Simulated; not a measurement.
# BaCu2SnS4 (P3_121): a sound gap and some common mistakes, part 2 of 2

A sound r2SCAN run on BaCu2SnS4 (P3_121) is set beside faulty ones.

DFT, r2SCAN, plane waves, PAW.

So far. Step 2 (The sound run: r2SCAN bands): The gap is indirect, with the least direct gap 0.010 eV higher.

In doubt: too few empty bands were carried, so the values of those runs are not to be relied on.

## (5) Faulty input 3

Input file input.yaml:

```yaml
crystal:
  lattice:
    - [6.4365004231, 0.0, 0.0]
    - [-3.2182502115, 5.5741728779, 0.0]
    - [0.0, 0.0, 15.830995]
  atoms:
    - { symbol: Ba, position: [0.426402, 0.426402, 0.5] }
    - { symbol: Ba, position: [0.0, 0.573598, 0.16666667] }
    - { symbol: Ba, position: [0.573598, 0.0, 0.83333333] }
    - { symbol: Cu, position: [0.369782, 0.43384, 0.745199] }
    - { symbol: Cu, position: [0.935942, 0.56616, 0.92146767] }
    - { symbol: Cu, position: [0.43384, 0.369782, 0.254801] }
    - { symbol: Cu, position: [0.064058, 0.630218, 0.41186567] }
    - { symbol: Cu, position: [0.56616, 0.935942, 0.07853233] }
    - { symbol: Cu, position: [0.630218, 0.064058, 0.58813433] }
    - { symbol: Sn, position: [0.704992, 0.0, 0.33333333] }
    - { symbol: Sn, position: [0.0, 0.704992, 0.66666667] }
    - { symbol: Sn, position: [0.295008, 0.295008, 0.0] }
    - { symbol: S, position: [0.765195, 0.65191, 0.335819] }
    - { symbol: S, position: [0.886715, 0.234805, 0.00248567] }
    - { symbol: S, position: [0.34809, 0.113285, 0.66915233] }
    - { symbol: S, position: [0.113285, 0.34809, 0.33084767] }
    - { symbol: S, position: [0.234805, 0.886715, 0.99751433] }
    - { symbol: S, position: [0.65191, 0.765195, 0.664181] }
    - { symbol: S, position: [0.939587, 0.440447, 0.54641] }
    - { symbol: S, position: [0.50086, 0.060413, 0.21307667] }
    - { symbol: S, position: [0.060413, 0.50086, 0.78692333] }
    - { symbol: S, position: [0.440447, 0.939587, 0.45359] }
    - { symbol: S, position: [0.49914, 0.559553, 0.12025667] }
    - { symbol: S, position: [0.559553, 0.49914, 0.87974333] }
kpoints:
  mp_grid: { grid: [6, 6, 2] }
  band_path:
    path:
      - [0.0, 0.0, 0.0]
      - [0.5, 0.0, 0.0]
      - [0.33333333, 0.33333333, 0.0]
      - [0.0, 0.0, 0.5]
      - [0.5, 0.0, 0.5]
      - [0.33333333, 0.33333333, 0.5]
      - [0.0, 0.0, 0.15]
    npoints: 1
hamiltonian:
  xc: r2scan
scf:
  occupations: { method: fermi_dirac, width: 1.0 }
  n_extra_bands: 56
output:
  eigenvalues: true
  forces: true
  stress: true
```

Command:

```console
$ dft run input.yaml --threads 3 --pin off --max-ram 92160MiB --backend cuda --events-out ev --progress --plain --runs-dir out --devices 1 --max-vram 13GiB
```

Numbers of over 12 decimals in the logs are rounded to 6 here.

Output:

```text
[...]
GPUs: using 1 of 1 available (devices: 1).
[...]
GPU FFT provider: cuFFT
GPU libraries: cuBLAS 13.8.2, cuFFT 12.4.0, cuSOLVER 12.3.4
Crystal: 24 atoms, lattice volume = 567.987 Å³
Basis set: ecut = 500 eV, 14439 PW (Γ), exchange–correlation on 192×192×480 points (64 copies of the dense FFT grid, shifted against one another)
Bands: 185, of which v1, the nominal top of the filled ones, is band 129 counted from 1 (128 counted from 0)
Symmetry: 6 space group operations
[...]
k-points: 14 of 72 (time reversal used)
[...]
GPU buffer pool allocated for 276480 grid points (all kernels)
[...]
SCF iter   1: F=—  HF=-86700.981183 eV  |F-HF|=—  |Δ(HF+E_count)|=         —  Δρ=2.87e-2  dr2=5.95e0  dr2_τ=1.29e-1  ethr=1.77e-3  ⟨swp⟩=9.9  Hψ=12804  notcnv=0
[...]
SCF iter   9: F=-86700.508971 eV  HF=-86700.508971 eV  |F-HF|=2.53e-9  |Δ(HF+E_count)|=   1.31e-7  Δρ=1.69e-6  dr2=1.63e-8  dr2_τ=1.04e-9  ethr=3.88e-11  ⟨swp⟩=4.9  Hψ=9147  notcnv=0
[...]
SCF 1 converged in 9 iterations: F = -86700.508971 eV  dr2 = 1.63e-8
[...]
NSCF: frozen V_eff on 7 k-points
SCF converged after 9 iterations
Free energy (F): -86700.508971 eV
[...]
Internal energy: -86671.236772 eV  (E = F + TS)
E sigma→0 (E₀):  -86685.872871 eV
Entropy (-TS):   -29.272199 eV (-1219.675 meV/atom)
Fermi energy:    8.351532 eV
[...]
--- Forces (eV/Å), atoms counted from 1 ---
  atom   1  Ba    -0.03061812    -0.05303214     0.00000000
  atom   2  Ba    -0.03061812     0.05303214    -0.00000000
  atom   3  Ba     0.06123624    -0.00000000     0.00000000
  atom   4  Cu     0.01731709    -0.06276762     0.03985732
  atom   5  Cu     0.01731709     0.06276762    -0.03985732
  atom   6  Cu    -0.06301690    -0.01638677    -0.03985732
  atom   7  Cu    -0.06301690     0.01638677     0.03985732
  atom   8  Cu     0.04569980     0.04638085     0.03985732
[...]
atom  21  S      0.51722661    -0.47974025     0.65679416
  atom  22  S     -0.67408054    -0.20806126     0.65679416
  atom  23  S      0.15685394     0.68780151     0.65679416
  atom  24  S      0.51722661     0.47974025    -0.65679416
  max |Σ_I F_I| component: 3.33e-16 eV/Å
--- Stress (GPa, compression-positive) ---
        3.601114      -0.000000      -0.000000
       -0.000000       3.601114       0.000000
        0.000000       0.000000       3.023133
  P = ⅓ Tr σ = 3.4085 GPa (34.085 kbar)
--- Band table (eV; the first three rows and the last of 14) ---
  k-point 0: bands = [... 125 lower, 6.5906, 6.7525, 6.9715, 6.9715, 8.1323, 9.0936, 9.0936, 9.7376, ... 52 higher]
  k-point 1: bands = [... 125 lower, 6.8133, 6.8133, 6.8335, 6.9591, 8.6248, 8.6248, 9.2137, 9.6551, ... 52 higher]
  k-point 2: bands = [... 125 lower, 6.5597, 6.6081, 6.6952, 6.8706, 8.5923, 9.0638, 9.0990, 9.8931, ... 52 higher]
  k-point 13: bands = [... 125 lower, 6.2605, 6.4368, 6.5249, 6.5249, 8.8500, 8.8500, 9.2919, 10.0420, ... 52 higher]
```

It took 24 s on 1 × NVIDIA H100 80GB HBM3 (shared by 6 runs) with 3 threads of AMD EPYC 7R13 (Zen 3), shared host; peak memory 1.9 GiB.

It printed:

```
Fermi energy     : 8.352 eV
pressure         : 3.408 GPa
gap              : 1.150 eV
least direct gap : 1.161 eV
```

Q: What is wrong here?

The run ended normally, though the input holds a fault or crude settings.

The fault: smearing of electronvolts. Such a width moves electrons across the gap and changes the density. The gap by band count reads 1.15 eV against 0.63 eV.

## (6) Faulty input 4

Changes to input.yaml since step 5:

```diff
@@ -32,12 +32,2 @@
   mp_grid: { grid: [6, 6, 2] }
-  band_path:
-    path:
-      - [0.0, 0.0, 0.0]
-      - [0.5, 0.0, 0.0]
-      - [0.33333333, 0.33333333, 0.0]
-      - [0.0, 0.0, 0.5]
-      - [0.5, 0.0, 0.5]
-      - [0.33333333, 0.33333333, 0.5]
-      - [0.0, 0.0, 0.15]
-    npoints: 1
 hamiltonian:
@@ -45,4 +35,4 @@
 scf:
-  occupations: { method: fermi_dirac, width: 1.0 }
-  n_extra_bands: 56
+  occupations: { method: fixed }
+  n_extra_bands: 12
 output:
@@ -51 +41,3 @@
   stress: true
+basis:
+  ENCUT: 500
```

Output:

```text
Error: YAML parse error: error: line 43 column 3: unknown field `ENCUT`, expected one of ecutwfc, ecutrho_ratio, smooth_cutoff_half_width, xc_grid, low_memory, fft_grid_basis, precision, gaussian, splines
  --> <input>:43:3
   |
41 |   stress: true
42 | basis:
43 |   ENCUT: 500
   |   ^ unknown field `ENCUT`, expected one of ecutwfc, ecutrho_ratio, smooth_cutoff_half_width, xc_grid, low_memory, fft_grid_basis, precision, gaussian, splines
44 | checkpoint: { write: ck, compress: false, write_wavefunctions: fals…
   |
```

Elapsed: 0.06 s, on 3 threads; peak memory 0.028 GiB.

**Question.** What is the fault?

The run ended with an error.

The program's message: “Error: YAML parse error: error: line 43 column 3: unknown field `ENCUT`, expected one of ecutwfc, ecutrho_ratio, smooth_cutoff_half_width, xc_grid, low_memory, fft_grid_basis, precision, gaussian, spl …”

The fault: a key or word of another program. The word belongs to another program; here the wavefunction cutoff is basis.ecutwfc, the mesh kpoints.mp_grid and the screened hybrid hse06.

## (7) Outcome

```
sound run                         : gap 0.63 eV
lattice typed in bohr             : converged, gap 0.00 eV
gap read at the zone centre alone : converged, gap 0.59 eV
smearing of electronvolts         : converged, gap 1.15 eV
a key or word of another program  : refused
```

In words: 3 of the 4 faulty inputs ran to the end and printed a gap: a normal exit is no proof of a sound input, and warnings, forces and pressure in the log are worth a look.

[Paths, hosts, dates, memory and timing lines, banners, echoed tables and standing remarks are left out of the program output.]

[Logs are printed without paths, hosts, clocks, repeated set-up lines and the standing remarks that a program may print on its own settings, such as how far it seeks lower states.]

[Runs of the session that timed out or met a known fault of the program may be left out.]

[Cells called generated may have been cut or substituted from an entry of the Crystallography Open Database or the Materials Project.]

[Hosts, paths, dates, database ids (printed as entryN), source tags and the programs' standing remarks are cut or masked in the printed files.]
